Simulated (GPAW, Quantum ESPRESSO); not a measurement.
# ZnNi (Pm-3m): the Ni K absorption edge, part 2 of 2

Do two independent programs agree on the Ni K edge of ZnNi (Pm-3m)? The same cell and functional are run with XSpectra and with GPAW.

Quantum ESPRESSO 7.5 and GPAW 26.7.0; core-hole supercells, plane-wave PAW LDA.

So far. Step 9 (The field without a hole (GPAW)): The mesh shows no gap, so the system is treated as a metal and the core electron is put at the Fermi level (neutral cell). Step 10 (Spectrum without a core hole, Ni atom 2 (GPAW)): Main maxima below 30 eV (height): 1.3 eV (0.54), 16.9 eV (1.72) and 26.5 eV (1.01). 

The database entry behind the starting cell is an old determination (1936), so it need not match the best structure at ambient conditions.

### 11. Supercell without a hole, the energy reference (GPAW)

Total energies of two programs can't be mixed, so the cell and mesh of GPAW's hole run get a reference energy of their own.

The input, scf.py:

```python
import numpy as np
from ase import Atoms
from ase.parallel import parprint, paropen
from gpaw import GPAW, PW, FermiDirac, Mixer, MixerDif, setup_paths
from gpaw.test import gen
setup_paths.insert(0, '.')
gen('Ni', name='nch1s', xcname='LDA', corehole=(1, 0, 0), write_xml=True)
from gpaw.mpi import world
world.barrier()

atoms = Atoms('Zn8Ni8',
    cell=[[5.8166, 0, 0],
     [0, 5.8166, 0],
     [0, 0, 5.8166]],
    scaled_positions=[[0.25, 0.25, 0.25],
     [0.25, 0.25, 0.75],
     [0.25, 0.75, 0.25],
     [0.75, 0.25, 0.25],
     [0.25, 0.75, 0.75],
     [0.75, 0.25, 0.75],
     [0.75, 0.75, 0.25],
     [0.75, 0.75, 0.75],
     [0, 0, 0],
     [0, 0, 0.5],
     [0, 0.5, 0],
     [0.5, 0, 0],
     [0, 0.5, 0.5],
     [0.5, 0, 0.5],
     [0.5, 0.5, 0],
     [0.5, 0.5, 0.5]],
    magmoms=[0.0, 0.0, 0.0, 0.0, 0.0, 0.0, 0.0, 0.0, 2.0, 2.0, 2.0, 2.0, 2.0, 2.0, 2.0, 2.0],
    pbc=True)
atoms.calc = calc = GPAW(legacy_gpaw=True, mode=PW(500), xc='LDA', setups={8: 'nch1s'},
    kpts={'size': (4, 4, 4), 'gamma': True}, occupations=FermiDirac(0.1),
    charge=0, mixer=MixerDif(0.05, 8, 50), maxiter=150,
    convergence={'density': 0.0001}, txt='scf.txt')
energy = atoms.get_potential_energy() + calc.get_reference_energy()
ef = calc.get_fermi_level()
out = dict(energy=energy, fermi=ef, forces=atoms.get_forces().tolist(), magmoms=atoms.get_magnetic_moments().tolist())
parprint(f'all-electron energy {energy:.4f} eV, Fermi level {ef:.4f} eV')
ev = np.array([[calc.get_eigenvalues(k, s) for k in range(len(calc.get_ibz_k_points()))] for s in range(calc.get_number_of_spins())])
out['homo'], out['lumo'], out['counts'] = ev[ev < ef].max(), ev[ev > ef].min(), sorted(set((ev < ef).sum((0, 2)).tolist()))
out['filled'] = (ev[:, 0] < ef).sum(1).tolist()
import json
with paropen('out.json', 'w') as f:
    json.dump(out, f)
```

The run is started by

```
$ OMP_NUM_THREADS=1 mpirun -n 4 gpaw python scf.py
```

Hardware: 4 MPI ranks of Arm Neoverse V2, shared host.

Reference energy: -720794.716 eV with the cores included.

### 12. Spectrum with XCH, Ni atom 2 (GPAW)

The holes are 5.8 Å apart. The excited electron is kept in the cell, where it fills the lowest empty states and screens the hole. After the field has converged, empty bands are computed with the density fixed and the dipole matrix elements are summed.

The input, xas.py:

```python
import numpy as np
from ase import Atoms
from ase.parallel import parprint, paropen
from gpaw import GPAW, PW, FermiDirac, Mixer, MixerDif, setup_paths
from gpaw.test import gen
setup_paths.insert(0, '.')
gen('Ni', name='fch1s', xcname='LDA', corehole=(1, 0, 1), write_xml=True)
from gpaw.mpi import world
world.barrier()

atoms = Atoms('Zn8Ni8',
    cell=[[5.8166, 0, 0],
     [0, 5.8166, 0],
     [0, 0, 5.8166]],
    scaled_positions=[[0.25, 0.25, 0.25],
     [0.25, 0.25, 0.75],
     [0.25, 0.75, 0.25],
     [0.75, 0.25, 0.25],
     [0.25, 0.75, 0.75],
     [0.75, 0.25, 0.75],
     [0.75, 0.75, 0.25],
     [0.75, 0.75, 0.75],
     [0, 0, 0],
     [0, 0, 0.5],
     [0, 0.5, 0],
     [0.5, 0, 0],
     [0, 0.5, 0.5],
     [0.5, 0, 0.5],
     [0.5, 0.5, 0],
     [0.5, 0.5, 0.5]],
    magmoms=[0.0, 0.0, 0.0, 0.0, 0.0, 0.0, 0.0, 0.0, 2.0, 2.0, 2.0, 2.0, 2.0, 2.0, 2.0, 2.0],
    pbc=True)
atoms.calc = calc = GPAW(legacy_gpaw=True, mode=PW(500), xc='LDA', setups={8: 'fch1s'},
    kpts={'size': (4, 4, 4), 'gamma': True}, occupations=FermiDirac(0.1),
    charge=-1, mixer=MixerDif(0.05, 8, 50), maxiter=150,
    convergence={'density': 0.0001}, txt='scf.txt')
energy = atoms.get_potential_energy() + calc.get_reference_energy()
ef = calc.get_fermi_level()
out = dict(energy=energy, fermi=ef, forces=atoms.get_forces().tolist(), magmoms=atoms.get_magnetic_moments().tolist())
parprint(f'all-electron energy {energy:.4f} eV, Fermi level {ef:.4f} eV')
ev = np.array([[calc.get_eigenvalues(k, s) for k in range(len(calc.get_ibz_k_points()))] for s in range(calc.get_number_of_spins())])
out['homo'], out['lumo'], out['counts'] = ev[ev < ef].max(), ev[ev > ef].min(), sorted(set((ev < ef).sum((0, 2)).tolist()))
out['filled'] = (ev[:, 0] < ef).sum(1).tolist()

from ase.units import Ha
from gpaw.xas import dipole_matrix_elements
nb = int(calc.get_number_of_electrons() / 2) + 160
top, nb = nb, nb + 8 + nb // 12
nscf = calc.fixed_density(kpts={'size': (6, 6, 6), 'gamma': True}, nbands=nb,
    convergence={'bands': top, 'eigenstates': 1e-5}, maxiter=60, txt='nscf.txt')
cell = atoms.cell.array
ops = [cell.T @ U.T @ np.linalg.inv(cell.T) for U in nscf.wfs.kd.symmetry.op_scc]
E = np.arange(-6, 34, 0.1)
fwhm = np.interp(E, [4, 25], [1.44, 3.5])
Y, X, zero, highest = 0, 0, 1e9, 1e9
for spin in range(nscf.get_number_of_spins()):
    wfs = nscf.wfs
    A = dipole_matrix_elements(wfs.setups[8])
    eps = np.zeros((wfs.kd.nibzkpts, nb))
    d = np.zeros((3, A.shape[1], wfs.kd.nibzkpts, nb), complex)
    for kpt in wfs.kpt_u:
        if kpt.s == spin and 8 in kpt.P_ani:
            eps[kpt.k] = kpt.eps_n * Ha
            d[:, :, kpt.k] = (kpt.weight * wfs.nspins / 2) ** 0.5 * np.inner(A, kpt.P_ani[8])
    world.sum(eps)
    world.sum(d)
    T = np.einsum('amkn,bmkn->abkn', d, d.conj()).real
    T = sum(np.einsum('ai,ijkn,bj->abkn', R, T, R) for R in ops) / len(ops)
    empty = eps > ef
    zero, highest = min(zero, eps[empty].min()), min(highest, eps[:, top - 1].min())
    lines = [(eps, T, empty)] if spin == 0 else lines + [(eps, T, empty)]
for eps, T, empty in lines:
    f = np.einsum('aakn->akn', T).reshape(3, -1)
    x = eps.ravel() - zero
    w = np.interp(x, E, fwhm) / 2.35482
    g = np.exp(-0.5 * ((E[:, None] - x) / w) ** 2) / (w * (2 * np.pi) ** 0.5)
    Y = Y + (f * empty.ravel()) @ g.T
    X = X + (f * ~empty.ravel()) @ g.T
out.update(E=E.round(2).tolist(), xas=Y.tolist(), xes=X.tolist(), zero=zero, valid=highest - zero, nk=len(eps), nb=nb)
for i in range(0, len(E), 10):
    parprint(f'{E[i]:7.2f}', *(f'{v:10.3e}' for v in Y[:, i]))
import json
with paropen('out.json', 'w') as f:
    json.dump(out, f)
```

The run is started by

```
$ OMP_NUM_THREADS=1 mpirun -n 4 gpaw python xas.py
```

Hardware: 4 MPI ranks.

The Ni K spectrum, Ni atom 2, excited-electron core hole (neutral cell) (energy from the lowest empty level; intensity scaled to a mean of 1 over the first 20 eV):

```
E (eV)  intensity
  -2.0       0.00
  -1.4       0.01
  -0.8       0.07
  -0.2       0.25
   0.4       0.48
   1.0       0.57
   1.6       0.53
   2.2       0.47
   2.8       0.41
   3.4       0.40
   4.0       0.55
   4.6       0.70
   5.2       0.79
   5.8       0.85
   6.4       0.89
   7.0       0.94
   7.6       0.98
   8.2       1.00
   8.8       1.01
   9.4       1.00
  10.0       1.01
  10.6       1.01
  11.2       1.01
  11.8       1.02
  12.4       1.06
  13.0       1.13
  13.6       1.22
  14.2       1.33
  14.8       1.45
  15.4       1.54
  16.0       1.60
  16.6       1.62
  17.2       1.59
  17.8       1.48
  18.4       1.32
  19.0       1.14
  19.6       0.98
  20.2       0.87
  20.8       0.80
  21.4       0.76
  22.0       0.73
  22.6       0.73
  23.2       0.75
  23.8       0.79
  24.4       0.84
  25.0       0.88
  25.6       0.91
  26.2       0.93
  26.8       0.93
  27.4       0.92
  28.0       0.91
  28.6       0.90
  29.2       0.88
  29.8       0.88
  30.4       0.90
  31.0       0.92
  31.6       0.96
```

Main maxima below 30 eV (height): 1.0 eV (0.57), 16.6 eV (1.62) and 26.7 eV (0.93). 

The total-energy difference is 8311.52 eV.

### 13. The two programs side by side

The line shapes differ (Lorentzian half width 0.72 eV up to 4 eV, rising linearly to 1.75 eV at 25 eV (not a setting of the program: the run's 0.72 eV curve was folded afterwards with a further Lorentzian above 4 eV), against Gaussian full width 1.44 eV up to 4 eV, rising linearly to 3.5 eV at 25 eV), so both get a further Gaussian of 1.5 eV full width before they are compared; the Lorentzian tails remain.

```
E (eV)  XSpectra  GPAW
 -2.00      0.09  0.01
 -1.25      0.13  0.05
 -0.50      0.21  0.19
  0.25      0.32  0.39
  1.00      0.40  0.51
  1.75      0.43  0.50
  2.50      0.46  0.46
  3.25      0.49  0.46
  4.00      0.56  0.56
  4.75      0.68  0.70
  5.50      0.77  0.81
  6.25      0.83  0.88
  7.00      0.88  0.93
  7.75      0.92  0.98
  8.50      0.96  1.00
  9.25      0.99  1.01
 10.00      1.02  1.01
 10.75      1.05  1.01
 11.50      1.08  1.02
 12.25      1.13  1.06
 13.00      1.21  1.14
 13.75      1.29  1.25
 14.50      1.38  1.38
 15.25      1.48  1.50
 16.00      1.58  1.58
 16.75      1.59  1.59
 17.50      1.51  1.51
 18.25      1.39  1.35
 19.00      1.29  1.15
 19.75      1.21  0.97
 20.50      1.13  0.85
 21.25      1.07  0.78
 22.00      1.03  0.74
 22.75      1.01  0.74
 23.50      1.02  0.77
 24.25      1.06  0.82
 25.00      1.12  0.87
 25.75      1.17  0.91
 26.50      1.21  0.92
 27.25      1.21  0.92
 28.00      1.19  0.91
 28.75      1.18  0.90
 29.50      1.19  0.89
 30.25      1.23  0.90
 31.00      1.29  0.93
 31.75      1.34  0.97
```

```
                                                                           XSpectra         GPAW
                                                k mesh of the spectrum        4×4×4        6×6×6
                                                           cutoff (eV)          639          500
highest intensity below 24 eV after the common broadening, eV (height)  16.4 (1.60)  16.5 (1.59)
                                    zero, corrected photon energy (eV)       8315.0       8311.5
                                    core time, hole field and spectrum       20 min            -
```

### 14. With and without the hole

XSpectra's curves. Both curves are counted from their own zero, so only the shift of weight within the empty states shows.

```
E (eV)  no hole   XCH
  -2.0     0.06  0.07
  -1.0     0.10  0.11
   0.0     0.23  0.26
   1.0     0.38  0.39
   2.0     0.41  0.42
   3.0     0.41  0.41
   4.0     0.46  0.49
   5.0     0.62  0.68
   6.0     0.71  0.74
   7.0     0.81  0.84
   8.0     0.88  0.91
   9.0     0.92  0.95
  10.0     0.95  0.99
  11.0     1.02  1.04
  12.0     1.00  1.01
  13.0     1.18  1.23
  14.0     1.28  1.32
  15.0     1.35  1.39
  16.0     1.74  1.82
  17.0     2.02  1.85
  18.0     1.67  1.45
  19.0     1.44  1.35
  20.0     1.33  1.17
  21.0     1.21  1.10
  22.0     1.05  0.94
  23.0     0.98  0.94
  24.0     1.03  0.96
  25.0     1.17  1.19
  26.0     1.48  1.42
  27.0     1.39  1.33
  28.0     1.35  1.25
  29.0     1.18  1.10
  30.0     1.19  1.15
  31.0     1.41  1.40
  32.0     1.59  1.52
```

With each curve scaled to its own mean, the area from −2 to 6 eV with the hole is 3.1 against 3.0, and the centre of weight from −1 to 20 eV moves by -0.2 eV (first and strongest maxima below 20 eV: 16.9 eV (2.04) without the hole, 16.7 eV (1.96) with it), a small effect on these measures.

### 15. Runs not followed above

These runs aren't followed: redraws of a spectrum that repeat one shown, runs with a planted fault or a state judged unsound, or a program's part that gave no sound spectrum.

| program | step | status | elapsed |
| --- | --- | --- | --- |
| Quantum ESPRESSO | no core hole, redrawn | converged | 4.6 s |
| Quantum ESPRESSO | spectrum with XCH, redrawn | converged | 1.2 s |

### 16. Summary of results

```yaml
absorber_and_edge: Ni K, atom 2 of the ground-state input (counted from 1)
surroundings: 8 Zn at 2.52 Å and 6 Ni at 2.91 Å (cube and octahedron, as in bcc, site symmetry m-3m)
highest_intensity_below_24_ev_xspectra_narrow_line: 16.7 eV above the zero, height 1.96
photon_energy_of_the_zero_with_the_added_terms: 8315.0 eV (raw 8343.8 eV; LDA puts this hole about 18 eV below PBE, itself good to a few eV)
```

**Reading.** The two programs agree closely: 7 % r.m.s. remains over the first 14 eV after a relative shift of 0.0 eV, and their photon-energy zeros differ by 3.5 eV. An offset of the zeros of this size is more than meshes or line shapes can give; the atomic core treatment of the two data sets is the likely place. In XSpectra the Ni K edge of atom 2, with 8 Zn at 2.52 Å and 6 Ni at 2.91 Å (cube and octahedron, as in bcc, site symmetry m-3m), has its highest intensity of the first 24 eV at 16.7 eV above the zero, near 8332 eV in photon energy (LDA puts this hole about 18 eV below PBE, itself good to a few eV), 2.0 times the mean level of the first 20 eV (Lorentzian half width 0.72 eV). In XSpectra: With each curve scaled to its own mean, the area from −2 to 6 eV with the hole is 3.1 against 3.0, and the centre of weight from −1 to 20 eV moves by -0.2 eV (first and strongest maxima below 20 eV: 16.9 eV (2.04) without the hole, 16.7 eV (1.96) with it), a small effect on these measures. In GPAW: With each curve scaled to its own mean, the area from −2 to 6 eV with the hole is 3.6 against 3.3, and the centre of weight from −1 to 20 eV moves by -0.3 eV (first and strongest maxima below 20 eV: 1.3 eV (0.54) and 16.9 eV (1.72) without the hole, 1.0 eV (0.57) and 16.6 eV (1.62) with it), a small effect on these measures. The quadrupole part peaks at 4.0 eV with 0.4 % of the dipole spectrum's mean level. 3 further runs of this session are left out of this account as redundant. XSpectra leaves a spike where filled states are cut (about half a line width round xe0); it is interpolated away in tables and plots. Quadrupole 1s→3d transitions, which feed the pre-edge, are not in the dipole spectrum. The starting moments shrank to 0.00 μB or less, so this is hardly a magnetic state. The holes are only 5.8 Å apart, so the shape is probably not converged with cell size; no larger cell was run here. Lifetime broadening is put in by hand, and intensities beyond about 20 eV depend on it and on the partial waves. The structure is a published determination, not relaxed.

[Logs are printed without paths, hosts, clocks, repeated set-up lines and the standing remarks that a program may print on its own settings, such as how far it seeks lower states.]

[Hosts, paths, dates, database ids (printed as entryN), source tags and the programs' standing remarks are cut or masked in the printed files.]

[Lists of maxima count a maximum above −3 eV only where it reaches 4 % of the highest in the window and stands out from its surroundings by 2 % of it (1.5 % where it reaches 55 %); shoulders and weaker maxima are passed over, and of the rest the first, up to two pre-edge ones and the few strongest are named.]
